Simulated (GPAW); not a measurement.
# BaS: optical spectrum from first principles

Wanted: where BaS starts to absorb, how strongly, and its refractive index.

Method: DFT, revPBE, plane-wave PAW (GPAW data sets), scalar-relativistic, RPA, optical limit, in GPAW 26.7.0.

Most raw output is cut from this account.

**1. The starting structure**

It takes space group Fm-3m (No. 225, cubic). Conventional cell: a = 6.388 Å, b = 6.388 Å, c = 6.388 Å, α = 90.00°, β = 90.00°, γ = 90.00°. Ba has 6 S at 3.19 Å nearest. S has 6 Ba at 3.19 Å nearest. Farther neighbours and most contacts between anions are not listed.

Coordinates:

```cif
data_structure
_symmetry_space_group_name_H-M 'P 1'
_symmetry_Int_Tables_number 1
_cell_length_a 4.5166
_cell_length_b 4.5166
_cell_length_c 4.5166
_cell_angle_alpha 60.000
_cell_angle_beta 60.000
_cell_angle_gamma 60.000
_cell_volume 65.15
loop_
_atom_site_label
_atom_site_type_symbol
_atom_site_fract_x
_atom_site_fract_y
_atom_site_fract_z
_atom_site_occupancy
Ba1 Ba 0.00000 0.00000 0.00000 1
S2 S 0.50000 0.50000 0.50000 1
```

**2. Ground state**

The self-consistent density comes first; it also tells whether there is a gap, which decides the occupations and the need for a Drude term.

This step: DFT, revPBE, plane-wave PAW (GPAW data sets), scalar-relativistic, ground state (GPAW 26.7.0).

gs.py

```python
from ase import Atoms
from ase.dft.bandgap import bandgap
from gpaw import GPAW, PW, FermiDirac

atoms = Atoms(['Ba', 'S'],
              cell=[[0.000000000000, 3.193750000000, 3.193750000000],
                    [3.193750000000, 0.000000000000, 3.193750000000],
                    [3.193750000000, 3.193750000000, 0.000000000000]],
              scaled_positions=[[0.000000000000, 0.000000000000, 0.000000000000],
                                [0.500000000000, 0.500000000000, 0.500000000000]],
              pbc=[True, True, True])
atoms.calc = GPAW(mode=PW(400), xc='revPBE', kpts={'size': (6, 6, 6), 'gamma': True},
                  occupations=FermiDirac(0.05), maxiter=150, txt='gs.txt')
print('energy (eV)', atoms.get_potential_energy())
print('Fermi level (eV)', atoms.calc.get_fermi_level())
print('valence electrons', atoms.calc.get_number_of_electrons())
print('gap (eV)', bandgap(atoms.calc, output=None)[0])
print('direct gap (eV)', bandgap(atoms.calc, direct=True, output=None)[0])
atoms.calc.write('gs.gpw')
```

Started as:

```sh
> OMP_NUM_THREADS=1 python gs.py
```

The job ended after 4.4 s (1 thread of Arm Neoverse V2, shared host; peak memory 0.13 GiB).

Numbers from this step:

```
energy                 : -9.643 eV
Fermi energy           : 6.121 eV
gap on the k-mesh      : 2.875 eV
direct gap on the mesh : 3.262 eV
electrons              : 16
```

There is a gap, 2.87 eV on this mesh (points off the mesh can give less), so no carriers' term is needed.

**3. Bands for the response**

The response needs many more empty bands than the density does.

This step: DFT, revPBE, plane-wave PAW (GPAW data sets), scalar-relativistic, bands at fixed density (GPAW 26.7.0).

nscf.py

```python
from ase.dft.bandgap import bandgap
from gpaw import GPAW, FermiDirac

calc = GPAW('gs.gpw').fixed_density(kpts={'size': (16, 16, 16), 'gamma': True}, nbands=46, convergence={'bands': 40},
                                    occupations=FermiDirac(0.001), txt='nscf.txt')
print('gap (eV)', bandgap(calc, output=None)[0])
print('direct gap (eV)', bandgap(calc, direct=True, output=None)[0])
print('top band over the Fermi level (eV)', min(calc.get_eigenvalues(kpt=k)[39] for k in range(len(calc.get_ibz_k_points()))) - calc.get_fermi_level())
calc.write('full.gpw', mode='all')
```

Started as:

```sh
> OMP_NUM_THREADS=1 python nscf.py
```

Wall time 2.8 min (1 thread); peak memory 0.3 GiB.

Numbers from this step:

```
gap on the k-mesh      : 2.242 eV
direct gap on the mesh : 2.370 eV
```

**4. Dielectric function, RPA**

Transitions between filled and empty bands, summed over the zone, give the optical response, so mesh, band count and broadening shape it.

The induced potential is part of this response.

This step: DFT, revPBE, plane-wave PAW (GPAW data sets), scalar-relativistic, RPA, optical limit (GPAW 26.7.0).

df.py

```python
from gpaw.response.df import DielectricFunction

df = DielectricFunction('full.gpw', frequencies={'type': 'nonlinear', 'domega0': 0.03, 'omega2': 8},
                        ecut=50,
                        eta=0.1,
                        nbands=40,
                        txt='df.txt')
for direction in ['x']:
    df.get_dielectric_function(xc='RPA', direction=direction, filename=f'df_{direction}.csv')
```

Started as:

```sh
> OMP_NUM_THREADS=1 python df.py
```

Elapsed: 20 s, on 1 thread; peak memory 0.31 GiB.

Read-outs, printed or worked out from the files:

```
electronic dielectric constant ε∞, mean over x, y and z (by symmetry where fewer were run) : 4.361
main peak of Im epsilon, first axis                                                        : 6.859 eV
```

Some rows of df_x.csv (energy; Re and Im without local fields; Re and Im with them):

```text
0.000000, 5.139764, 0.000000, 4.361170, 0.000000
0.555532, 5.186358, 0.017181, 4.396776, 0.013118
1.143969, 5.352454, 0.041228, 4.523254, 0.031303
1.768324, 5.742997, 0.093811, 4.818016, 0.070359
2.431988, 6.859265, 0.772051, 5.643395, 0.565792
3.138794, 6.293111, 1.987678, 5.268254, 1.420563
3.893091, 6.661043, 2.716045, 5.712499, 1.947642
4.699832, 6.529375, 4.022529, 5.608898, 3.089973
5.564682, 5.379413, 6.563112, 4.978066, 4.984365
6.494155, 2.382694, 6.653971, 2.678598, 5.453077
7.495775, -0.594961, 5.257771, -0.141225, 4.832903
8.578281, -1.049096, 2.409299, -0.857029, 2.384225
9.751884, 0.194115, 1.434139, -0.116692, 1.320048
11.028587, 0.431714, 1.507119, 0.274762, 0.992745
12.422601, 0.841063, 0.978562, 0.683172, 0.639977
13.950874, 1.312814, 1.750585, 1.393413, 0.732014
15.633783, 0.897730, 1.566347, 0.897738, 1.381422
17.496047, 0.688784, 2.650052, 0.800684, 1.126523
19.567954, -0.531409, 0.899568, 0.243624, 1.305598
21.887015, -0.089267, 0.384602, 0.302164, 0.740696
24.500258, 0.190412, 0.212563, 0.425519, 0.509351
```

The Im ε, E ∥ x has structure finer than the step of the table below, so its rows give means over 1 eV, whole bins alone (the curve runs from 0 to 25.0 eV). Peaks (eV: height): 6.9: 6.65, 19.3: 1.71.

Values under the direct gap are tails of Lorentzian lines. The Im ε, E ∥ x by photon energy; means over each step:

```csv
photon energy (eV),"Im ε, E ∥ x"
1,0.0274
2,0.186
3,1.30
4,2.18
5,3.66
6,5.53
7,5.75
8,3.65
9,1.83
10,1.26
11,0.979
12,0.706
13,0.567
14,0.835
15,1.29
16,1.24
17,1.13
18,1.13
19,1.29
20,1.05
21,0.861
22,0.726
23,0.680
24,0.552
```

The Re ε, E ∥ x by photon energy:

photon energy (eV), Re ε, E ∥ x and a bar from the least value:
```
        0       4.36 ########################
        1       4.48 #########################
        2       5.01 ###########################
        3       5.39 #############################
        4       5.69 ##############################
        5       5.42 #############################
        6       3.71 ######################
        7       0.25 #######
        8      -1.41 
        9      -0.42 ####
       10      -0.05 ######
       11       0.27 #######
       12       0.50 ########
       13       0.89 ##########
       14       1.43 ############
       15       1.08 ###########
       16       0.87 ##########
       17       0.82 #########
       18       0.85 ##########
       19       0.91 ##########
       20       0.27 #######
       21       0.45 ########
       22       0.32 #######
       23       0.48 ########
       24       0.35 #######
```

Refractive index n and extinction k against photon energy:

| photon energy (eV) | n | k |
| --- | --- | --- |
| 0.0 | 2.09 | 0 |
| 0.5 | 2.10 | 0.00280 |
| 1.0 | 2.12 | 0.00616 |
| 1.5 | 2.16 | 0.0113 |
| 2.0 | 2.24 | 0.0236 |
| 2.5 | 2.39 | 0.162 |
| 3.0 | 2.34 | 0.293 |
| 3.5 | 2.33 | 0.344 |
| 4.0 | 2.43 | 0.473 |
| 4.5 | 2.41 | 0.538 |
| 5.0 | 2.44 | 0.746 |
| 5.5 | 2.46 | 0.946 |
| 6.0 | 2.28 | 1.22 |
| 6.5 | 2.10 | 1.30 |
| 7.0 | 1.78 | 1.71 |
| 7.5 | 1.53 | 1.58 |
| 8.0 | 1.09 | 1.61 |
| 8.5 | 0.910 | 1.30 |
| 9.0 | 0.851 | 1.07 |
| 9.5 | 0.740 | 0.889 |
| 10.0 | 0.754 | 0.784 |
| 10.5 | 0.748 | 0.725 |
| 11.0 | 0.812 | 0.625 |
| 11.5 | 0.786 | 0.530 |
| 12.0 | 0.826 | 0.424 |
| 12.5 | 0.901 | 0.353 |
| 13.0 | 0.988 | 0.297 |
| 13.5 | 1.11 | 0.267 |
| 14.0 | 1.24 | 0.310 |
| 14.5 | 1.27 | 0.470 |
| 15.0 | 1.18 | 0.569 |
| 15.5 | 1.17 | 0.578 |
| 16.0 | 1.08 | 0.551 |
| 16.5 | 1.06 | 0.552 |
| 17.0 | 1.05 | 0.540 |
| 17.5 | 1.04 | 0.539 |
| 18.0 | 1.06 | 0.529 |
| 18.5 | 1.02 | 0.552 |
| 19.0 | 1.10 | 0.544 |
| 19.5 | 0.924 | 0.771 |
| 20.0 | 0.800 | 0.609 |
| 20.5 | 0.812 | 0.548 |
| 21.0 | 0.836 | 0.501 |
| 21.5 | 0.799 | 0.520 |
| 22.0 | 0.739 | 0.477 |
| 22.5 | 0.768 | 0.426 |
| 23.0 | 0.815 | 0.432 |
| 23.5 | 0.727 | 0.447 |
| 24.0 | 0.706 | 0.380 |
| 24.5 | 0.738 | 0.345 |

The loss function −Im 1/ε at q → 0, E ∥ x has structure finer than the step of the table below, so its rows give means over 1 eV, whole bins alone (the curve runs from 0 to 25.0 eV). Peaks (eV: height): 11.6: 1.04, 22.2: 1.19, 24.0: 1.30.

Values under the direct gap are tails of Lorentzian lines. Table of loss function −Im 1/ε at q → 0, E ∥ x by energy loss; means over each step:

```csv
energy loss (eV),"loss function −Im 1/ε at q → 0, E ∥ x"
1,0.00134
2,0.00651
3,0.0420
4,0.0622
5,0.0853
6,0.123
7,0.169
8,0.260
9,0.508
10,0.791
11,0.950
12,0.905
13,0.510
14,0.318
15,0.433
16,0.546
17,0.584
18,0.595
19,0.566
20,0.890
21,0.959
22,1.12
23,1.06
24,1.25
```

The Im ε, E ∥ x has structure finer than the step of the table below, so its rows give means over 0.5 eV, whole bins alone (the curve runs from 0 to 25.0 eV). Peaks (eV: height): without local fields 6.12: 7.68, 6.66: 7.70, 17.72: 2.85; with local fields 6.87: 6.65, 19.33: 1.71.

Values under the direct gap are tails of Lorentzian lines. Im ε, E ∥ x against photon energy; means over each step:

| photon energy (eV) | without local fields | with local fields |
| --- | --- | --- |
| 0.5 | 0.0155 | 0.0118 |
| 1.0 | 0.0347 | 0.0264 |
| 1.5 | 0.0660 | 0.0498 |
| 2.0 | 0.158 | 0.118 |
| 2.5 | 0.988 | 0.721 |
| 3.0 | 1.87 | 1.34 |
| 3.5 | 2.29 | 1.62 |
| 4.0 | 3.00 | 2.21 |
| 4.5 | 3.56 | 2.75 |
| 5.0 | 4.78 | 3.68 |
| 5.5 | 6.16 | 4.70 |
| 6.0 | 7.29 | 5.74 |
| 6.5 | 7.08 | 5.86 |
| 7.0 | 6.49 | 6.00 |
| 7.5 | 5.20 | 4.86 |
| 8.0 | 3.69 | 3.61 |
| 8.5 | 2.44 | 2.40 |
| 9.0 | 1.80 | 1.80 |
| 9.5 | 1.45 | 1.41 |
| 10.0 | 1.46 | 1.22 |
| 10.5 | 1.49 | 1.12 |
| 11.0 | 1.52 | 1.01 |
| 11.5 | 1.24 | 0.840 |
| 12.0 | 1.06 | 0.699 |
| 12.5 | 0.954 | 0.612 |
| 13.0 | 1.10 | 0.564 |
| 13.5 | 1.46 | 0.586 |
| 14.0 | 1.78 | 0.805 |
| 14.5 | 1.75 | 1.18 |
| 15.0 | 1.63 | 1.32 |
| 15.5 | 1.60 | 1.32 |
| 16.0 | 1.65 | 1.21 |
| 16.5 | 1.90 | 1.16 |
| 17.0 | 2.24 | 1.13 |
| 17.5 | 2.64 | 1.11 |
| 18.0 | 2.57 | 1.12 |
| 18.5 | 1.92 | 1.12 |
| 19.0 | 1.38 | 1.25 |
| 19.5 | 0.899 | 1.43 |
| 20.0 | 0.840 | 1.01 |
| 20.5 | 0.700 | 0.890 |
| 21.0 | 0.591 | 0.855 |
| 21.5 | 0.416 | 0.848 |
| 22.0 | 0.380 | 0.711 |
| 22.5 | 0.371 | 0.647 |
| 23.0 | 0.341 | 0.693 |
| 23.5 | 0.246 | 0.656 |
| 24.0 | 0.229 | 0.540 |
| 24.5 | 0.211 | 0.510 |

From ε follow the optical constants at some laser and lamp lines:

| wavelength (nm) | n | k | R (%) | 1/α |
| --- | --- | --- | --- | --- |
| 633 | 2.23 | 0.022 | 14.5 | 2.3 µm |
| 532 | 2.35 | 0.072 | 16.2 | 587 nm |
| 450 | 2.36 | 0.240 | 16.8 | 149 nm |
| 405 | 2.33 | 0.308 | 16.7 | 105 nm |
| 308 | 2.43 | 0.487 | 19.0 | 50 nm |
| 248 | 2.44 | 0.745 | 21.3 | 26 nm |
| 193 | 2.07 | 1.331 | 26.1 | 12 nm |

Below the direct gap, k and the depth come from the tails of the Lorentzian lines, not from transitions.

Rows near the edge hang on the gap, which this functional as a rule makes too small, and phonon-assisted absorption is left out.

**5. Summary of results**

```yaml
electronic_dielectric_constant_eps_infinity_mean_over_x_y_and_z_by_symmetry_where_fewer_were_run_rpa: 4.36
main_peak_of_im_epsilon_first_axis: 6.86 eV
```

In words: At this level (revPBE, RPA) BaS has ε∞ = 4.36 and n = 2.11 at 1550 nm, and Im ε peaks at 6.9 eV. On the mesh the gap is 2.24 eV and the least direct gap 2.37 eV, so on this mesh the band edges lie at different points. Local fields change the static value along x from 5.14 to 4.36 (-15 %). Distinct maxima of Im ε, read by a parabola through the highest points, lie at 6.17 eV (6.2), 6.86 eV (6.7), 15.59 eV (1.4) and 19.33 eV (1.7). Excitons and phonon-assisted transitions are missing; revPBE gaps are as a rule too small, which pulls the onset down and ε∞ up. Spin-orbit coupling is left out although heavy atoms are present. The sum runs over mesh points, so small or evenly spaced maxima can still be ripples of the mesh.

[Machine, clock and banner lines and Python warnings are left out of the logs.]

[Logs are printed without paths, hosts, clocks, repeated set-up lines and the standing remarks that a program may print on its own settings, such as how far it seeks lower states.]

[Hosts, paths, dates, database ids (printed as entryN), source tags and the programs' standing remarks are cut or masked in the printed files.]
